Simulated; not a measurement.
# EuBPd3: which magnetic order is lowest

A self-consistent run ends on one state, which hangs on the start. Several orders of EuBPd3 are therefore started and their energies compared.

Method: r²SCAN with U = 3 eV on Eu f; plane-wave spin-polarised DFT, collinear, default PAW files, self-consistent single point.

Most raw output is cut from this account.

## (1) Starting point

Symmetry: Pm-3m, No. 221, cubic system. Conventional cell: a = 4.196 Å, b = 4.196 Å, c = 4.196 Å, α = 90.00°, β = 90.00°, γ = 90.00°. Nearest to Eu lie 12 Pd at 2.97 Å and 8 B at 3.63 Å. Nearest to B lie 6 Pd at 2.10 Å and 8 Eu at 3.63 Å. Nearest to Pd lie 2 B at 2.10 Å and 8 Pd at 2.97 Å and 4 Eu at 2.97 Å. Farther neighbours are not listed.

## (2) Run 1 (ferro +)

The density is converged from the given moments; the state reached depends on that start.

All moments start parallel, the simplest order.

input.yaml reads:

```yaml
crystal:
  lattice:
    - [4.196, 0.0, 0.0]
    - [0.0, 4.196, 0.0]
    - [0.0, 0.0, 4.196]
  atoms:
    - { symbol: Eu, position: [0.0, 0.0, 0.0], spin: 7.0 }
    - { symbol: B, position: [0.5, 0.5, 0.5] }
    - { symbol: Pd, position: [0.0, 0.5, 0.5] }
    - { symbol: Pd, position: [0.5, 0.0, 0.5] }
    - { symbol: Pd, position: [0.5, 0.5, 0.0] }
magnetization:
  spin_polarized: true
kpoints:
  mp_grid: { grid: [8, 8, 8] }
hamiltonian:
  xc: r2scan
  hubbard: { sites: [{ species: Eu, l: f, u_eff: 3.0 }] }
scf:
  occupations: { method: fermi_dirac, width: 0.15 }
  lower_state_search: "off"
checkpoint:
  write: ground.run
  compress: false
  write_wavefunctions: false
  write_every: 100000
```

Command:

```console
dft run input.yaml --threads 4 --pin off --max-ram 8192MiB --backend cpu --events-out ev --progress --plain --runs-dir out
```

Elapsed: 20 s, on 4 threads of Arm Neoverse V2, shared host; peak memory 0.75 GiB.

Site moment by atom:

| atom | site moment (μB) |
| --- | --- |
| Eu1 | 6.82 |
| B2 | 0.00 |
| Pd3 | -0.01 |
| Pd4 | -0.01 |
| Pd5 | -0.01 |

The run ends ferromagnetic, with moments up to 6.82 μB.

## (3) Order 2, typed as antiferro q=(0,0,1/2) +−

Wavevectors q are in fractions of the reciprocal vectors of the first cell as typed.

Opposed moments come next; the k mesh has the same density, so that energies compare.

The cell is doubled to 10 atoms to hold this order.

input.yaml, the sections that differ from step 2:

```yaml
crystal:
  lattice:
    - [4.196, 0.0, 0.0]
    - [0.0, 4.196, 0.0]
    - [0.0, 0.0, 8.392]
  atoms:
    - { symbol: Eu, position: [0.0, 0.0, 0.0], spin: 7.0 }
    - { symbol: Eu, position: [0.0, 0.0, 0.5], spin: -7.0 }
    - { symbol: B, position: [0.5, 0.5, 0.25] }
    - { symbol: B, position: [0.5, 0.5, 0.75] }
    - { symbol: Pd, position: [0.0, 0.5, 0.25] }
    - { symbol: Pd, position: [0.0, 0.5, 0.75] }
    - { symbol: Pd, position: [0.5, 0.0, 0.25] }
    - { symbol: Pd, position: [0.5, 0.0, 0.75] }
    - { symbol: Pd, position: [0.5, 0.5, 0.0] }
    - { symbol: Pd, position: [0.5, 0.5, 0.5] }
kpoints:
  mp_grid: { grid: [8, 8, 4] }
# magnetization, hamiltonian, scf, checkpoint: as in step 2
```

Run time: 48 s. Hardware: 4 threads; peak memory 1.9 GiB; 3.1 min of CPU time.

Site moment by atom:

```csv
atom,site moment (μB)
Eu1,6.82
Eu2,-6.82
B3,0.00
B4,0.00
Pd5,0.00
Pd6,0.00
Pd7,0.00
Pd8,0.00
Pd9,-0.01
Pd10,0.01
```

The run ends antiferromagnetic, with moments up to 6.82 μB, 0.527 meV an atom below the first run in free energy.

## (4) Start 3: antiferro q=(0,1/2,1/2) +−

A self-consistent run from these starting moments shows which magnetic state they lead to.

This order needs a doubled cell of 10 atoms.

This run holds the same structure in another cell (b 4.196 → 8.392 Å, c 8.392 → 5.934 Å, α 90.0 → 45.0°).

input.yaml, the sections that differ from step 3:

```yaml
crystal:
  lattice:
    - [4.196, 0.0, 0.0]
    - [0.0, 8.392, 0.0]
    - [0.0, 4.196, 4.196]
  atoms:
    - { symbol: Eu, position: [0.0, 0.0, 0.0], spin: 7.0 }
    - { symbol: Eu, position: [0.0, 0.5, 0.0], spin: -7.0 }
    - { symbol: B, position: [0.5, 0.0, 0.5] }
    - { symbol: B, position: [0.5, 0.5, 0.5] }
    - { symbol: Pd, position: [0.0, 0.0, 0.5] }
    - { symbol: Pd, position: [0.0, 0.5, 0.5] }
    - { symbol: Pd, position: [0.5, 0.75, 0.5] }
    - { symbol: Pd, position: [0.5, 0.25, 0.5] }
    - { symbol: Pd, position: [0.5, 0.25, 0.0] }
    - { symbol: Pd, position: [0.5, 0.75, 0.0] }
kpoints:
  mp_grid: { grid: [8, 4, 8] }
# magnetization, hamiltonian, scf, checkpoint: as in step 3
```

It took 59 s on 4 threads; peak memory 2 GiB; 3.8 min of CPU time.

Site moment by atom:

```csv
atom,site moment (μB)
Eu1,6.82
Eu2,-6.82
B3,0.00
B4,0.00
Pd5,0.00
Pd6,0.00
Pd7,0.00
Pd8,0.00
Pd9,0.00
Pd10,0.00
```

The run ends antiferromagnetic, with moments up to 6.82 μB, 1.10 meV an atom below the first run in free energy.

## (5) Start 4: antiferro q=(1/2,1/2,1/2) +−

This order needs a doubled cell of 10 atoms.

This run holds the same structure in another cell (a 4.196 → 8.392 Å, b 8.392 → 5.934 Å, α 45.0 → 60.0°, β 90.0 → 45.0°, γ 90.0 → 45.0°).

input.yaml, the sections that differ from step 4:

```yaml
crystal:
  lattice:
    - [8.392, 0.0, 0.0]
    - [4.196, 4.196, 0.0]
    - [4.196, 0.0, 4.196]
  atoms:
    - { symbol: Eu, position: [0.0, 0.0, 0.0], spin: 7.0 }
    - { symbol: Eu, position: [0.5, 0.0, 0.0], spin: -7.0 }
    - { symbol: B, position: [0.75, 0.5, 0.5] }
    - { symbol: B, position: [0.25, 0.5, 0.5] }
    - { symbol: Pd, position: [0.5, 0.5, 0.5] }
    - { symbol: Pd, position: [0.0, 0.5, 0.5] }
    - { symbol: Pd, position: [0.0, 0.0, 0.5] }
    - { symbol: Pd, position: [0.5, 0.0, 0.5] }
    - { symbol: Pd, position: [0.0, 0.5, 0.0] }
    - { symbol: Pd, position: [0.5, 0.5, 0.0] }
kpoints:
  mp_grid: { grid: [4, 8, 8] }
# magnetization, hamiltonian, scf, checkpoint: as in step 4
```

Run time: 32 s. Hardware: 4 threads; peak memory 1.6 GiB; 2.1 min of CPU time.

The run ends antiferromagnetic, with moments up to 6.81 μB.

## (6) Energies of the orders

Lowest of the starts tried; no proof of the ground state. Ranking, by row:

| typed order | final state | order kept | energy over the lowest (meV an atom) | energy (meV a magnetic atom) | largest moment (μB) | net moment (μB a cell) | atoms |
| --- | --- | --- | --- | --- | --- | --- | --- |
| antiferro q=(0,1/2,1/2) +- | antiferromagnetic | yes | 0 | 0 | 6.82 | 0 | 10 |
| antiferro q=(0,0,1/2) +- | antiferromagnetic | yes | 0.572 | 2.859 | 6.819 | 0 | 10 |
| antiferro q=(1/2,1/2,1/2) +- | antiferromagnetic | yes | 1.077 | 5.384 | 6.812 | 0 | 10 |
| ferro + | ferromagnetic | yes | 1.099 | 5.495 | 6.817 | 7.056 | 5 |

## (7) Outcome

| Property | Result |
| --- | --- |
| lowest state found | antiferromagnetic (typed antiferro q=(0,1/2,1/2) +−) |
| largest site moment in that state | 6.82 μB |
| net moment a cell in that state | 0 μB |
| next state | antiferromagnetic, 2.86 meV a magnetic atom higher |

Of the runs that finished, the antiferromagnetic state from the start «antiferro q=(0,1/2,1/2) +−» lies lowest, with moments up to 6.82 μB, 2.9 meV a magnetic atom below the next, another antiferromagnetic state. The moments on Eu change by no more than 1 % between the orders, so they keep their size. These are free energies at a smearing of 0.15 eV; extrapolated to zero width the step to the next state is 4.64 meV a magnetic atom.

**Limits.** Only free energies at a smearing of 0.15 eV are compared; with states at the Fermi level the differences shift at zero width. Only 4 distinct end states were reached, which is no proof of the ground state: further patterns and wavevectors are not in the ranking. The cell is a database entry; whether it is the phase that this substance takes at low temperature was not checked, so the results belong to this structure alone. The program's own search for lower states was off in the run that this rests on. The 4f shell is half filled, so it carries no orbital moment to first order.

[Logs and program files are shortened in this print: banners, set-up blocks, solver, clock and traceback lines can be left out without a mark of their own.]

[Logs are printed without paths, hosts, clocks, repeated set-up lines and the standing remarks that a program may print on its own settings, such as how far it seeks lower states.]

[Hosts, paths, dates, database ids (printed as entryN), source tags and the programs' standing remarks are cut or masked in the printed files.]

[Where a cell is said to come from a database of computed structures, the database is the Materials Project.]
